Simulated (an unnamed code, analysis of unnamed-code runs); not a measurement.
## Charge state 0 of V_C (C site 2) in SiC (P6_3mc)

How does the lattice of SiC (P6_3mc) respond to V_C (C site 2) at charge 0, and which states lie at the filling edge? The model is a cell of 256 host atoms with 1 C taken out.

Calculated with the unnamed code; plane-wave PAW DFT, PBE; relaxation and single points of a defect supercell.

### Step 1. Starting point

The cell holds 255 atoms: 128 Si and 127 C. Its edges and angles: a = 12.377 Å, b = 12.377 Å, c = 20.258 Å, α = 90.0°, β = 90.0°, γ = 120.0°. It derives from SiC (space group P6_3mc). Nearest the centre at fractional (0.500, 0.500, 0.594): Si154 at 1.90 Å, Si170 at 1.90 Å, Si90 at 1.90 Å, Si164 at 1.90 Å, C104 at 3.09 Å, C168 at 3.09 Å, C88 at 3.09 Å, C109 at 3.09 Å.

Screening for the image-charge correction: ε∞ = (7.02, 7.02, 7.32), ε0 = (10.34, 10.34, 11.03), computed on the host (DFPT, PBE).

The cell's shortest repeat is 12.4 Å.

### Step 2. Relaxing the atoms, PBE

Random displacements of about 0.05 Å break the site symmetry at the start, so that the relaxation can reach a distorted minimum if there is one. Forces are taken at the zone centre alone.

q0.relax_smeared/input.yaml reads:

```yaml
crystal:
  lattice:
    - [3.09413765, 3.0e-08, 0.0]
    - [-1.54706885, 2.67960179, 0.0]
    - [0.0, 0.0, 10.12919871]
  atoms:
    - { symbol: Si, position: [0.0, 0.0, 0.49984858] }
    - { symbol: Si, position: [0.33333333, 0.66666667, 0.24990381] }
    - { symbol: Si, position: [0.66666667, 0.33333333, 0.74990381] }
    - { symbol: Si, position: [0.0, 0.0, 0.99984858] }
    - { symbol: C, position: [0.0, 0.0, 0.18730338] }
    - { symbol: C, position: [0.0, 0.0, 0.68730338] }
    - { symbol: C, position: [0.33333333, 0.66666667, 0.43794423] }
    - { symbol: C, position: [0.66666667, 0.33333333, 0.93794423] }
  supercell: [4, 4, 2]
  defects: [{ vacancy: 172 }]
basis:
  ecutwfc: 420
  xc_grid: 2
hamiltonian:
  xc: pbe
kpoints:
  mp_grid: { grid: [1, 1, 1] }
scf:
  occupations: { method: fermi_dirac, width: 0.01 }
  max_iter: 80
output:
  forces: true
  charged_corrections:
    epsilon: [7.02, 7.02, 7.32]
    static_epsilon: [10.34, 10.34, 11.03]
relax:
  f_tol: 0.01
  max_steps: 80
  random_displacement: { amplitude: 0.05, seed: 3951 }
checkpoint:
  write: "../q0.relax_smeared.run"
  compress: false
  write_wavefunctions: true
  write_every: 100000
```

The run is started by

```sh
> dft run input.yaml --threads 12 --pin off --max-ram 56524MiB --backend cuda --events-out ev --progress --plain --runs-dir out --max-vram 78GiB
```

Numbers of over 12 decimals in the logs are rounded to 6 here.

The program printed:

```text
[... repeated set-up lines and file paths are left out, and long positions are rounded to six places ...]
Engine: dft, aarch64-unknown-linux-gnu
Pseudopotentials: kind: paw
Pseudopotential: Si, paw, valence charge 4, recommended cutoff 420 eV (normal), Si.paw
Pseudopotential: C, paw, valence charge 4, recommended cutoff 420 eV (normal), C.paw
Functional definition: PBE
  parameter kappa = 0.804
  parameter beta = 0.066725
  exchange = pbe_x(kappa = kappa, mu = beta*pi^2/3)
  correlation = pbe_c(beta = beta)
[...]
Crystal: 255 atoms, lattice volume = 2687.416 Å³
Basis set: ecut = 420 eV, 52633 PW (Γ), exchange–correlation on 180×180×288 points (8 copies of the dense FFT grid, shifted against one another)
Bands: 765, of which v1, the nominal top of the filled ones, is band 510 counted from 1 (509 counted from 0)
Symmetry: 1 space group operations
k-points: 1
Non-local potential: Si, projectors of the file, l = 0: 2, l = 1: 2, l = 2: 2
Non-local potential: C, projectors of the file, l = 0: 2, l = 1: 2, l = 2: 1
PAW form: soft (Blöchl's): semilocal exchange-correlation on the pseudo side does not see the compensation charge
PAW one-centre angular grid: Si, 110 points (default); XC on 64 Gauss nodes
PAW one-centre angular grid: C, 110 points (default); XC on 64 Gauss nodes
Initial density: superposition of atomic densities (neutral atoms: chi_scale 0, normalization atom), corrected by the library's trained network
Initial wavefunctions: pseudopotential atomic-orbital guess
[...]
Functional: x = pbe(κ = 0.804, μ = 0.219515), c = pbe(β = 0.066725)
SCF iter   1: F=—  HF=-113285.415236 eV  |F-HF|=—  |Δ(HF+E_count)|=         —  Δρ=4.67e-3  dr2=1.26e0  ethr=1.77e-3  ⟨swp⟩=6.0  Hψ=3576  notcnv=0  defer=112
preconditioner: auto → Resta (q_TF=auto, 2.322 Å⁻¹)  ε∞=4.8  [insulator: Δε(μ)=0.315 eV  Ē_g=11.727 eV  σ=0.010 eV  W_gap=1.00  n_scr=572 (ndim 8)  ℏωp=22.9 eV  f_vac=0.000  D(μ)=0.00/eV (n_scr^D=0)  ε∞_Penn≈4.8]
SCF iter   2: F=—  HF=-113285.222978 eV  |F-HF|=—  |Δ(HF+E_count)|=   1.92e-1  Δρ=2.42e-3  dr2=3.59e-1  ethr=1.23e-4  ⟨swp⟩=3.0  Hψ=976  notcnv=0  defer=242
[...]
SCF iter  11: F=-113285.177484 eV  HF=-113285.177486 eV  |F-HF|=1.54e-6  |Δ(HF+E_count)|=   8.57e-7  Δρ=5.53e-6  dr2=2.00e-6  ethr=2.45e-10  ⟨swp⟩=2.0  Hψ=1799  notcnv=0
SCF 1 converged in 11 iterations: F = -113285.177484 eV  dr2 = 2.00e-6
  greatest PAW one-centre occupation: 0.650 electrons in one spin orbital (limit 2), on the C atom at site 187 (counted from 0), in its partial waves of l = 0
relax step   1: F+E_penalty+E_count = -113285.17748398 eV  Δ(F+E_penalty+E_count) = +0.000e0 eV  max|allowed force component| = 2.280e0 eV/Å  Δτ_max = 0.0000 Å  (11 SCF iters, dr2 threshold 2.50e-6 eV, accepted)
[...]
iter 1 solved again at ethr=2.25e-4 eV; its pass at ethr=3.10e-3 eV (dr2=2.29e0 eV) is discarded
SCF iter   1: F=—  HF=-113291.751470 eV  |F-HF|=—  |Δ(HF+E_count)|=         —  Δρ=8.29e-3  dr2=2.33e0  ethr=2.25e-4  ⟨swp⟩=1.0  Hψ=3421  notcnv=0  defer=155
SCF iter   2: F=—  HF=-113291.221074 eV  |F-HF|=—  |Δ(HF+E_count)|=   5.30e-1  Δρ=4.10e-3  dr2=5.34e-1  ethr=2.25e-4  ⟨swp⟩=3.0  Hψ=909  notcnv=0  defer=155
[...]
SCF iter   6: F=-113291.088528 eV  HF=-113291.088535 eV  |F-HF|=6.58e-6  |Δ(HF+E_count)|=   2.11e-5  Δρ=2.62e-5  dr2=2.64e-5  ethr=9.80e-9  ⟨swp⟩=2.0  Hψ=2176  notcnv=0
SCF 2 converged in 6 iterations: F = -113291.088528 eV  dr2 = 2.64e-5
relax step   2: F+E_penalty+E_count = -113291.08852815 eV  Δ(F+E_penalty+E_count) = -5.911e0 eV  max|allowed force component| = 1.207e0 eV/Å  Δτ_max = 0.0735 Å  (6 SCF iters, dr2 threshold 1.00e-4 eV, accepted)
[...]
SCF iter   1: F=—  HF=-113293.916539 eV  |F-HF|=—  |Δ(HF+E_count)|=         —  Δρ=8.18e-3  dr2=2.50e0  ethr=1.51e-3  ⟨swp⟩=6.0  Hψ=2342  notcnv=0  defer=97
[...]
SCF iter   6: F=-113293.193797 eV  HF=-113293.193799 eV  |F-HF|=1.95e-6  |Δ(HF+E_count)|=   3.01e-6  Δρ=6.05e-6  dr2=2.71e-6  ethr=4.43e-9  ⟨swp⟩=2.0  Hψ=1777  notcnv=0
SCF 3 converged in 6 iterations: F = -113293.193797 eV  dr2 = 2.71e-6
[...]
SCF 4 converged in 6 iterations: F = -113293.315511 eV  dr2 = 5.96e-7
[...]
SCF 5 converged in 6 iterations: F = -113293.466295 eV  dr2 = 6.30e-8
[...]
SCF 6 converged in 6 iterations: F = -113293.322814 eV  dr2 = 1.38e-7
[...]
SCF 7 converged in 7 iterations: F = -113293.483777 eV  dr2 = 6.91e-9
[...]
SCF 8 converged in 6 iterations: F = -113293.484240 eV  dr2 = 5.48e-10
[...]
SCF 9 converged in 6 iterations: F = -113293.484304 eV  dr2 = 1.15e-10
[...]
SCF converged after 6 iterations
[...]
- { symbol: C, position: [0.832183, 0.165870, 0.218976] }
    - { symbol: C, position: [0.915046, 0.081975, 0.468906] }
    - { symbol: Si, position: [0.751420, 0.000454, 0.750075] }
    - { symbol: Si, position: [0.832975, 0.166264, 0.624934] }
    - { symbol: Si, position: [0.917862, 0.083770, 0.874821] }
    - { symbol: Si, position: [0.750479, 1.1751587112554745e-5, 0.999911] }
    - { symbol: C, position: [0.750251, -0.000754, 0.593765] }
    - { symbol: C, position: [0.751091, 0.000324, 0.843795] }
    - { symbol: C, position: [0.834463, 0.167008, 0.719029] }
    - { symbol: C, position: [0.917185, 0.083366, 0.968921] }
    - { symbol: Si, position: [0.748827, 0.249276, 0.249896] }
    - { symbol: Si, position: [0.832892, 0.416391, 0.124998] }
    - { symbol: Si, position: [0.914986, 0.332465, 0.374760] }
    - { symbol: Si, position: [0.748688, 0.249505, 0.499881] }
    - { symbol: C, position: [0.749866, 0.249769, 0.093709] }
    - { symbol: C, position: [0.748366, 0.249129, 0.343745] }
    - { symbol: C, position: [0.831929, 0.416154, 0.219254] }
    - { symbol: C, position: [0.915046, 0.332628, 0.468905] }
    - { symbol: Si, position: [0.751421, 0.250522, 0.750075] }
    - { symbol: Si, position: [0.834628, 0.416937, 0.625436] }
    - { symbol: Si, position: [0.917863, 0.333648, 0.874820] }
    - { symbol: Si, position: [0.750479, 0.250022, 0.999911] }
    - { symbol: C, position: [0.750252, 0.250560, 0.593765] }
    - { symbol: C, position: [0.751090, 0.250323, 0.843796] }
    - { symbol: C, position: [0.835607, 0.417190, 0.719398] }
    - { symbol: C, position: [0.917185, 0.333376, 0.968921] }
    - { symbol: Si, position: [0.748340, 0.499433, 0.250409] }
    - { symbol: Si, position: [0.832978, 0.666267, 0.125099] }
    - { symbol: Si, position: [0.914300, 0.582453, 0.375197] }
    - { symbol: Si, position: [0.746265, 0.498896, 0.500904] }
    - { symbol: C, position: [0.749809, 0.499772, 0.093751] }
    - { symbol: C, position: [0.747222, 0.499337, 0.344684] }
    - { symbol: C, position: [0.832263, 0.665910, 0.219317] }
    - { symbol: C, position: [0.913210, 0.582535, 0.469328] }
    - { symbol: Si, position: [0.753685, 0.501229, 0.751260] }
    - { symbol: Si, position: [0.837938, 0.668747, 0.625442] }
    - { symbol: Si, position: [0.918643, 0.584058, 0.875305] }
    - { symbol: Si, position: [0.750577, 0.500074, 0.999967] }
    - { symbol: C, position: [0.753948, 0.502389, 0.594432] }
    - { symbol: C, position: [0.752222, 0.500891, 0.844602] }
    - { symbol: C, position: [0.835733, 0.667645, 0.719592] }
    - { symbol: C, position: [0.917593, 0.583569, 0.969269] }
    - { symbol: Si, position: [0.748339, 0.748463, 0.250409] }
    - { symbol: Si, position: [0.832891, 0.916057, 0.124999] }
    - { symbol: Si, position: [0.914300, 0.831405, 0.375197] }
    - { symbol: Si, position: [0.746264, 0.746925, 0.500904] }
    - { symbol: C, position: [0.749809, 0.749592, 0.093751] }
    - { symbol: C, position: [0.747222, 0.747442, 0.344684] }
    - { symbol: C, position: [0.831929, 0.915331, 0.219254] }
    - { symbol: C, position: [0.913211, 0.830233, 0.469328] }
    - { symbol: Si, position: [0.753684, 0.752011, 0.751260] }
    - { symbol: Si, position: [0.834626, 0.917243, 0.625437] }
    - { symbol: Si, position: [0.918642, 0.834139, 0.875305] }
    - { symbol: Si, position: [0.750576, 0.750058, 0.999967] }
    - { symbol: C, position: [0.753945, 0.751113, 0.594433] }
    - { symbol: C, position: [0.752223, 0.750886, 0.844602] }
    - { symbol: C, position: [0.835608, 0.917972, 0.719398] }
    - { symbol: C, position: [0.917593, 0.833578, 0.969269] }
```

The job ended after 14 s (1 × NVIDIA GB200 with 12 threads of Arm Neoverse V2, shared host; peak memory 2.1 GiB).

Relaxation path:

| step | energy less that of the first step (eV) | largest force component (eV/Å) |
| --- | --- | --- |
| 1 | 0.0000 | 2.2804 |
| 5 | -8.2888 | 0.2687 |
| 9 | -8.3068 | 0.0024 |

The atoms that moved most (Å, from the sites as typed, ahead of the random displacement, the mean shift of all atoms taken out):

| atom | dx | dy | dz | length |
| --- | --- | --- | --- | --- |
| Si90 | 0.034 | 0.020 | -0.237 | 0.240 |
| Si164 | -0.202 | -0.116 | 0.049 | 0.238 |
| Si170 | 0.139 | -0.063 | 0.097 | 0.181 |
| Si154 | 0.015 | 0.152 | 0.097 | 0.181 |
| C168 | -0.101 | -0.058 | 0.094 | 0.150 |
| C95 | 0.065 | 0.038 | -0.116 | 0.138 |
| C157 | -0.037 | 0.098 | 0.009 | 0.106 |
| C188 | 0.067 | -0.082 | 0.009 | 0.106 |

The largest force component ends at 0.0024 eV/Å, within the tolerance of 0.01 eV/Å. The energy fell by 8.31 eV, counted from the randomly displaced start.

Neighbours of the ideal centre at the end:

| atom | distance (Å) |
| --- | --- |
| Si90 | 1.792 |
| Si164 | 1.866 |
| Si170 | 1.875 |
| Si154 | 1.879 |
| C168 | 2.951 |
| C95 | 2.966 |
| C188 | 2.988 |
| C157 | 2.993 |

### Step 3. Levels and charges at this geometry

The relaxed structure is kept and the sampling changed to a 2×2×2 shifted mesh. This run also reports how far each state near the gap is spread.

The sampling is now a 2×2×2 shifted mesh.

q0.point/input.yaml reads:

```yaml
crystal:
  checkpoint: "../q0.relax_smeared.run"
  host: checkpoint
basis:
  ecutwfc: 420
  xc_grid: 2
hamiltonian:
  xc: pbe
kpoints:
  mp_grid: { grid: [2, 2, 2], shift: [0.5, 0.5, 0.5] }
scf:
  occupations: { method: fermi_dirac, width: 0.01 }
  max_iter: 80
output:
  forces: true
  eigenvalues: true
  charged_corrections:
    epsilon: [7.02, 7.02, 7.32]
    static_epsilon: [10.34, 10.34, 11.03]
    defect_position: [0.5, 0.5, 0.593652]
  eigenstates: { localisation: true }
  populations: true
  band_densities: [{ bands: [v1, v1] }, { bands: [c1, c1] }]
  write_density: true
  write_potential: true
  volumetric_format: npy
  elf: true
checkpoint:
  read: "../q0.relax_smeared.run"
  write: "../q0.point.run"
  compress: false
  write_wavefunctions: false
  write_every: 100000
```

The program printed:

```text
Warning: the atoms were moved onto the symmetric positions of the space group found under crystal.symmetry.tolerance 1.0e-5 (fractional; no operation is sought that the atoms, as they stand in a round [...]
Warning: crystal.symmetry: narrowed to the stabiliser of the k-point mesh — unitary ops 2 → 1; excluded 1 operation that carries a point of the 2×2×2 mesh (shift [0.5, 0.5, 0.5]) off the mesh (the run [...]
Warning: checkpoint.read: the run can stay near the saved state's solution: 38 site(s) moved relative to the saved geometry (max |Δs| = 8.886e-6 fractional); the SCF starts from the saved state under  [...]
[...]
SCF 1 converged in 6 iterations: F = -113301.458232 eV  dr2 = 5.73e-8
[...]
SCF converged after 6 iterations
[...]
spilling = 0.009702 (of n_electrons = 1020.000000)
--- Band densities, each state counted as filled ---
[...]
```

The job ended after 23 s (1 × NVIDIA GB200 with 12 threads; peak memory 7.1 GiB; 3.1 min of CPU time).

Under PBE at a 2×2×2 shifted mesh the largest force component on this structure is 0.15 eV/Å, so it isn't at rest in these settings.

From eigenstates.tsv, first k-point; energies on the run's zero. The participation number counts the atoms that a state is spread over, of 255; bands count from 0.

| spin | band | energy (eV) | occupation | participation | largest share on | share |
| --- | --- | --- | --- | --- | --- | --- |
| both | 504 | 8.929 | 2.00 | 168.2 | C165 | 0.01 |
| both | 505 | 8.963 | 2.00 | 165.1 | C118 | 0.01 |
| both | 506 | 8.999 | 2.00 | 167.8 | C136 | 0.01 |
| both | 507 | 9.089 | 2.00 | 181.4 | C5 | 0.01 |
| both | 508 | 9.118 | 2.00 | 173.3 | C119 | 0.01 |
| both | 509 | 10.242 | 2.00 | 14.8 | Si170 | 0.13 |
| both | 510 | 11.425 | 0.00 | 12.8 | Si154 | 0.18 |
| both | 511 | 11.609 | 0.00 | 15.0 | Si90 | 0.17 |
| both | 512 | 12.102 | 0.00 | 233.1 | Si154 | 0.01 |
| both | 513 | 12.118 | 0.00 | 230.5 | Si241 | 0.01 |
| both | 514 | 12.257 | 0.00 | 227.7 | Si90 | 0.01 |

Under PBE at the first k-point of a 2×2×2 shifted mesh, the highest filled state is spread over 15 of 255 atoms, and the lowest empty one, 1.18 eV above it, is spread over 13 of 255 atoms.

### Step 4. Results

```yaml
charge: 0
total_moment: none, the run has no spin polarisation
energy_gained_in_the_first_finished_relaxation_of_this_state_as_set_up: 8.31 eV, from the randomly displaced start
largest_displacement_from_the_ideal_sites: 0.24 Å
atoms_nearest_to_the_centre: Si 1.79, Si 1.87, Si 1.87, Si 1.88, C 2.95, C 2.97, C 2.99, C 2.99 Å
highest_filled_state_at_the_first_k_point: spread over 15 of 255 atoms
lowest_empty_state_at_the_first_k_point: 1.18 eV above it, spread over 13 of 255 atoms
```

At charge 0 the cell relaxes by 8.31 eV from its start (a figure that depends in part on that start) in its first finished relaxation; after the last one (PBE) atoms stand up to 0.24 Å from the ideal sites; at the first k-point the highest filled state is spread over 15 of 255 atoms and the lowest empty one lies 1.18 eV above it. place-levels (PBE) holds charge 0 at 0 μB, and puts (+1/0) at 1.15 eV above the valence top, with a gap of 2.23 eV. The energy fell by 8.307 eV from the randomly displaced start; against the sites as typed, Si90 ends farthest off, by 0.24 Å, once the mean shift is taken out. Limits: PBE makes the gap too small and tends to spread out bound carriers; force components of up to 0.15 eV/Å remain in a run at the final settings.

[Logs are printed without paths, hosts, clocks, repeated set-up lines and the standing remarks that a program may print on its own settings, such as how far it seeks lower states.]

[Hosts, paths, dates, database ids (printed as entryN), source tags and the programs' standing remarks are cut or masked in the printed files.]

[A defect's name tells the site on which it was built; relaxed atoms can leave that site.]

[For some hosts the program warned that the k-mesh of the response run may be too coarse for force constants and the static dielectric constant; such warnings are not shown here.]
